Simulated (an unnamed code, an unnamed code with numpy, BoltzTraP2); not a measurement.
# Carriers in HCl, part 3 of 4

How do electrons and holes move in HCl? Find the band edges, their curvature and the transport coefficients against doping.

unnamed code; DFT PBEsol, scalar-relativistic, plane waves, PAW.

So far, gap on the ground-state mesh (eV): step 2 (a first look on a coarse mesh) 5.12; step 3 (relaxing cell and atoms, k-mesh 8×8×8, smearing width 0.02 eV) 5.06; step 7 (k-mesh 8×8×8, smearing width 0.01 eV, other band count) 5.06.

### Step 8. Boltzmann transport at constant relaxation time

The bands are interpolated by star functions and summed on a fine mesh. With rigid bands and one relaxation time τ, the Seebeck coefficient is free of τ and the conductivities scale with it.

This step: DFT PBEsol, scalar-relativistic, plane waves, PAW (unnamed code with numpy post-processing).

This step gave:

```
hole density-of-states mass at 300 K     : 5.38 m_e, all valleys
electron density-of-states mass at 300 K : 0.516 m_e, all valleys; rough where light
gap used                                 : 5.061 eV
```

Rigid bands, constant relaxation time; rows that the mesh does not resolve are left out. Transport, by row, the first 40 of 48 rows:

```
T (K)  doping (cm^-3, + holes)  mu - E_VBM (eV)  S x (uV/K)  S y (uV/K)  S z (uV/K)  sigma/tau x (1/(Ω m s))  sigma/tau y (1/(Ω m s))  sigma/tau z (1/(Ω m s))  kappa_e/tau x (W/(m K s))  kappa_e/tau y (W/(m K s))  kappa_e/tau z (W/(m K s))  S² sigma/tau x (W/(m K² s))  S² sigma/tau y (W/(m K² s))  S² sigma/tau z (W/(m K² s))  R_H, B along z (cm³/C)  Lorenz number (1e-8 V²/K²)  conductivity mass (m_e)  minority/majority carriers  mean S with tau ~ 1/DOS (uV/K)
  300                 -1.00e21            5.639       -23.3       -23.3       -26.5                  3.43e19                  3.43e19                  5.32e19                    2.53e14                    2.53e14                    3.94e14                      1.87e10                      1.87e10                      3.74e10                -0.00623                        2.46                    0.694                    5.80e-96                             3.6
  300                 -3.00e20            5.357       -34.8       -34.9       -37.6                  1.27e19                  1.27e19                  1.77e19                    9.07e13                    9.07e13                    1.27e14                      1.55e10                      1.55e10                      2.50e10                 -0.0208                        2.38                    0.588                    1.10e-90                           -19.2
  300                 -1.00e20            5.206       -69.8       -69.8         -72                  4.65e18                  4.65e18                  6.15e18                    3.13e13                    3.13e13                    4.17e13                      2.27e10                      2.27e10                      3.19e10                 -0.0625                        2.25                    0.547                    1.10e-87                           -45.4
  300                 -3.00e19            5.119        -136        -136      -137.8                  1.46e18                  1.46e18                  1.88e18                    8.88e12                    8.88e12                    1.17e13                      2.69e10                      2.69e10                      3.57e10                  -0.208                        2.05                    0.529                    1.00e-85                          -100.3
  300                 -1.00e19            5.073      -216.2      -216.2      -217.6                  4.91e17                  4.91e17                  6.32e17                    2.82e12                    2.82e12                    3.69e12                      2.30e10                      2.30e10                      2.99e10                  -0.625                        1.93                    0.524                    1.90e-84                            -174
  300                 -3.00e18            5.035      -314.3      -314.3      -315.5                  1.48e17                  1.48e17                  1.90e17                    8.27e11                    8.27e11                    1.08e12                      1.46e10                      1.46e10                      1.89e10                   -2.08                        1.87                    0.522                    2.70e-83                          -268.8
  300                 -1.00e18            5.005      -407.3      -407.3      -408.5                  4.94e16                  4.94e16                  6.34e16                    2.74e11                    2.74e11                    3.57e11                       8.19e9                       8.19e9                      1.06e10                   -6.25                        1.86                    0.521                    2.60e-82                          -360.8
  300                 -1.00e17            4.944      -604.9      -604.9      -606.1                  4.94e15                  4.94e15                  6.35e15                    2.73e10                    2.73e10                    3.56e10                       1.81e9                       1.81e9                       2.33e9                   -62.5                        1.85                    0.521                    2.70e-80                          -557.9
  300                  1.00e17           0.2081       910.7       910.7       902.7                  9.26e14                  9.27e14                  9.43e14                     5.31e9                     5.32e9                     4.99e9                       7.68e8                       7.68e8                       7.69e8                     104                        1.86                     3.02                    2.70e-80                           858.1
  300                  1.00e18           0.1485       712.3       712.3       704.3                  9.26e15                  9.27e15                  9.43e15                    5.31e10                    5.32e10                    4.99e10                       4.70e9                       4.70e9                       4.68e9                    10.4                        1.86                     3.02                    2.70e-82                           659.8
  300                  3.00e18             0.12       617.7       617.7       609.7                  2.78e16                  2.78e16                  2.83e16                    1.59e11                    1.60e11                    1.50e11                      1.06e10                      1.06e10                      1.05e10                    3.47                        1.86                     3.02                    3.00e-83                           565.2
  300                  1.00e19           0.0887       514.1       514.1       506.1                  9.26e16                  9.26e16                  9.43e16                    5.32e11                    5.32e11                    5.00e11                      2.45e10                      2.45e10                      2.42e10                    1.04                        1.87                     3.02                    2.70e-84                           461.7
  300                  3.00e19           0.0597         420         420         412                  2.78e17                  2.78e17                  2.82e17                    1.60e12                    1.60e12                    1.50e12                      4.90e10                      4.90e10                      4.80e10                   0.346                        1.87                     3.03                    2.90e-85                           367.9
  300                  1.00e20           0.0266       318.1       318.1       310.1                  9.25e17                  9.26e17                  9.37e17                    5.38e12                    5.39e12                    5.03e12                      9.37e10                      9.37e10                      9.01e10                   0.104                        1.89                     3.03                    2.50e-86                             267
  300                  3.00e20          -0.0074       228.6       228.6       220.4                  2.77e18                  2.77e18                  2.78e18                    1.65e13                    1.65e13                    1.53e13                      1.45e11                      1.45e11                      1.35e11                  0.0343                        1.94                     3.05                    2.20e-87                             180
  300                  1.00e21           -0.057       141.3       141.3       131.9                  9.16e18                  9.16e18                  8.90e18                    5.83e13                    5.83e13                    5.25e13                      1.83e11                      1.83e11                      1.55e11                  0.0101                        2.07                      3.1                    9.70e-89                            97.9
  600                 -1.00e21            5.627         -45         -45       -51.9                  3.39e19                  3.39e19                  5.29e19                    5.02e14                    5.02e14                    8.04e14                      6.86e10                      6.86e10                      1.43e11                -0.00626                         2.5                      0.7                    5.10e-48                             4.6
  600                 -3.00e20            5.348       -69.2       -69.2       -74.5                  1.25e19                  1.25e19                  1.75e19                    1.70e14                    1.70e14                    2.44e14                      6.00e10                      6.00e10                      9.73e10                 -0.0209                        2.29                    0.596                    3.70e-45                           -37.6
  600                 -1.00e20             5.19      -126.4      -126.4      -130.7                  4.53e18                  4.53e18                  6.07e18                    5.55e13                    5.55e13                    7.67e13                      7.23e10                      7.23e10                      1.04e11                 -0.0626                        2.07                    0.559                    2.40e-43                           -89.1
  600                 -3.00e19            5.086      -212.4      -212.4      -216.3                  1.40e18                  1.40e18                  1.85e18                    1.60e13                    1.60e13                    2.18e13                      6.34e10                      6.34e10                      8.65e10                  -0.209                        1.92                    0.544                    5.90e-42                          -168.9
  600                 -1.00e19            5.016      -301.4      -301.4        -305                  4.73e17                  4.73e17                  6.20e17                    5.23e12                    5.23e12                    7.11e12                      4.30e10                      4.30e10                      5.77e10                  -0.626                        1.87                     0.54                    6.80e-41                          -255.1
  600                 -3.00e18             4.95        -403        -403      -406.6                  1.42e17                  1.42e17                  1.86e17                    1.56e12                    1.56e12                    2.11e12                      2.31e10                      2.31e10                      3.08e10                   -2.09                        1.85                    0.538                    8.30e-40                          -355.6
  600                 -1.00e18            4.892      -497.1      -497.1      -500.6                  4.75e16                  4.75e16                  6.21e16                    5.18e11                    5.18e11                    7.03e11                      1.17e10                      1.17e10                      1.56e10                   -6.26                        1.84                    0.538                    7.60e-39                          -449.3
  600                 -1.00e17            4.772      -695.3      -695.3      -698.8                  4.75e15                  4.75e15                  6.21e15                    5.17e10                    5.17e10                    7.02e10                       2.30e9                       2.30e9                       3.03e9                   -62.6                        1.84                    0.538                    7.70e-37                          -647.3
  600                  1.00e17           0.4727        1011        1010       991.3                  9.08e14                  9.08e14                  8.34e14                    1.08e10                    1.08e10                     8.20e9                       9.27e8                       9.27e8                       8.19e8                    97.1                        1.88                     3.19                    7.70e-37                           946.7
  600                  1.00e18           0.3536       812.1       812.1       792.9                  9.08e15                  9.08e15                  8.34e15                    1.08e11                    1.08e11                    8.20e10                       5.99e9                       5.99e9                       5.24e9                    9.71                        1.88                     3.19                    7.70e-39                           748.3
  600                  3.00e18           0.2968       717.5       717.5       698.2                  2.72e16                  2.72e16                  2.50e16                    3.24e11                    3.24e11                    2.46e11                      1.40e10                      1.40e10                      1.22e10                    3.24                        1.88                     3.19                    8.60e-40                           653.6
  600                  1.00e19           0.2344       613.8       613.8       594.6                  9.08e16                  9.08e16                  8.33e16                    1.08e12                    1.08e12                    8.20e11                      3.42e10                      3.42e10                      2.95e10                   0.971                        1.88                     3.19                    7.70e-41                             550
  600                  3.00e19           0.1772       519.4       519.4       500.1                  2.72e17                  2.72e17                  2.50e17                    3.25e12                    3.25e12                    2.46e12                      7.34e10                      7.34e10                      6.25e10                   0.323                        1.88                     3.19                    8.50e-42                           455.6
  600                  1.00e20           0.1137       416.4       416.4         397                  9.07e17                  9.07e17                  8.30e17                    1.08e13                    1.08e13                    8.21e12                      1.57e11                      1.57e11                      1.31e11                  0.0968                        1.88                      3.2                    7.50e-43                           352.8
  600                  3.00e20           0.0532       323.8       323.8       304.1                  2.72e18                  2.72e18                  2.47e18                    3.27e13                    3.27e13                    2.46e13                      2.85e11                      2.85e11                      2.28e11                  0.0321                         1.9                     3.21                    7.70e-44                           260.7
  600                  1.00e21          -0.0214       227.2       227.2       206.4                  9.01e18                  9.02e18                  7.96e18                    1.11e14                    1.11e14                    8.22e13                      4.65e11                      4.65e11                      3.39e11                 0.00946                        1.95                     3.25                    5.50e-45                           165.3
  900                 -1.00e21            5.608       -66.9       -66.9       -79.1                  3.31e19                  3.31e19                  5.24e19                    7.32e14                    7.32e14                    1.25e15                      1.48e11                      1.48e11                      3.28e11                -0.00632                        2.54                    0.713                    7.30e-32                              -1
  900                 -3.00e20            5.331      -103.2      -103.2      -111.7                  1.21e19                  1.21e19                  1.73e19                    2.43e14                    2.43e14                    3.68e14                      1.29e11                      1.29e11                      2.15e11                  -0.021                        2.29                    0.611                    8.60e-30                           -55.6
  900                 -1.00e20            5.162      -170.6      -170.6      -177.6                  4.36e18                  4.36e18                  5.96e18                    7.86e13                    7.86e13                    1.14e14                      1.27e11                      1.27e11                      1.88e11                 -0.0629                        2.05                    0.576                    2.30e-28                          -123.5
  900                 -3.00e19            5.035      -263.2      -263.2      -269.6                  1.35e18                  1.35e18                  1.81e18                    2.29e13                    2.29e13                    3.30e13                      9.34e10                      9.34e10                      1.32e11                  -0.209                        1.94                    0.562                    3.90e-27                          -213.7
  900                 -1.00e19             4.94      -354.5      -354.5      -360.7                  4.53e17                  4.53e17                  6.07e17                    7.57e12                    7.57e12                    1.08e13                      5.70e10                      5.70e10                      7.90e10                  -0.628                        1.91                    0.559                    4.00e-26                          -303.9
  900                 -3.00e18            4.843        -457        -457      -463.2                  1.36e17                  1.36e17                  1.82e17                    2.26e12                    2.26e12                    3.24e12                      2.85e10                      2.85e10                      3.91e10                   -2.09                        1.89                    0.557                    4.60e-25                            -406
  900                 -1.00e18            4.757      -551.3      -551.3      -557.5                  4.55e16                  4.55e16                  6.08e16                    7.53e11                    7.53e11                    1.08e12                      1.38e10                      1.38e10                      1.89e10                   -6.28                        1.89                    0.557                    4.20e-24                          -500.2
  900                 -1.00e17            4.578      -749.6      -749.6      -755.7                  4.55e15                  4.55e15                  6.08e15                    7.52e10                    7.52e10                    1.08e11                       2.56e9                       2.56e9                       3.47e9                   -62.8                        1.89                    0.557                    4.30e-22                          -698.4
```

Mean of the diagonal. Table of Seebeck coefficient by p-type doping:

```
p-type doping (cm^-3)  300 K (μV/K)  600 K (μV/K)  900 K (μV/K)
               1.0e17           908          1004          1059
               1.0e18           710           806           861
               3.0e18           615           711           766
               1.0e19           512           607           663
               3.0e19           417           513           568
               1.0e20           315           410           465
               3.0e20           226           317           371
               1.0e21           138           220           271
```

The density of states has structure finer than the step of the table below, so its rows give means over 0.25 eV, whole bins alone (the curve runs from -1.5 to 6.54 eV). Peaks (eV: height): -1.060: 3.21, -0.620: 4.40.

Density of states against energy, zero at the valence-band maximum; means over each step:

```
energy (eV)  density of states (states/eV/cell)
      -1.25                                2.39
      -1.00                                2.56
      -0.75                                2.84
      -0.50                                4.07
      -0.25                                2.54
       0.00                               0.433
       0.25                                   0
       0.50                                   0
       0.75                                   0
       1.00                                   0
       1.25                                   0
       1.50                                   0
       1.75                                   0
       2.00                                   0
       2.25                                   0
       2.50                                   0
       2.75                                   0
       3.00                                   0
       3.25                                   0
       3.50                                   0
       3.75                                   0
       4.00                                   0
       4.25                                   0
       4.50                                   0
       4.75                                   0
       5.00                             0.00469
       5.25                              0.0484
       5.50                              0.0982
       5.75                               0.229
       6.00                               0.558
       6.25                                1.15
```

Settings: bands on 16×16×16 points, 3551 star functions (5 a point), sums on 90×90×99; no shift of the gap.

The thermal density-of-states mass of electrons, 0.52 mₑ, agrees with 0.51 mₑ from the curvature and the valley count.

Measured cost of this study's runs, whether or not they are used above (unnamed code, PBEsol, HCl, 2 atoms, cutoff 420 eV), all on 2 threads of Arm Neoverse V2, shared host:

| run | k-mesh | dense mesh | runs | wall time |
| --- | --- | --- | --- | --- |
| SCF | 6×6×6 | – | 1 | 0.88 s |
| cell relaxation | 8×8×8 | – | 3 | 3.2 to 31 s each |
| SCF, dense-mesh levels and bands, from a saved state | 8×8×8 | 16×16×16 | 1 | 9.4 s |
| SCF and states at listed k-points, from a saved state | 8×8×8 | – | 1 | 4.2 s |

(Part 3 of 4 ends here.)

[Launcher and loader lines and one remark on files are left out of these logs.]

[Logs are printed without paths, hosts, clocks, repeated set-up lines and the standing remarks that a program may print on its own settings, such as how far it seeks lower states.]

[Hosts, paths, dates, database ids (printed as entryN), source tags and the programs' standing remarks are cut or masked in the printed files.]
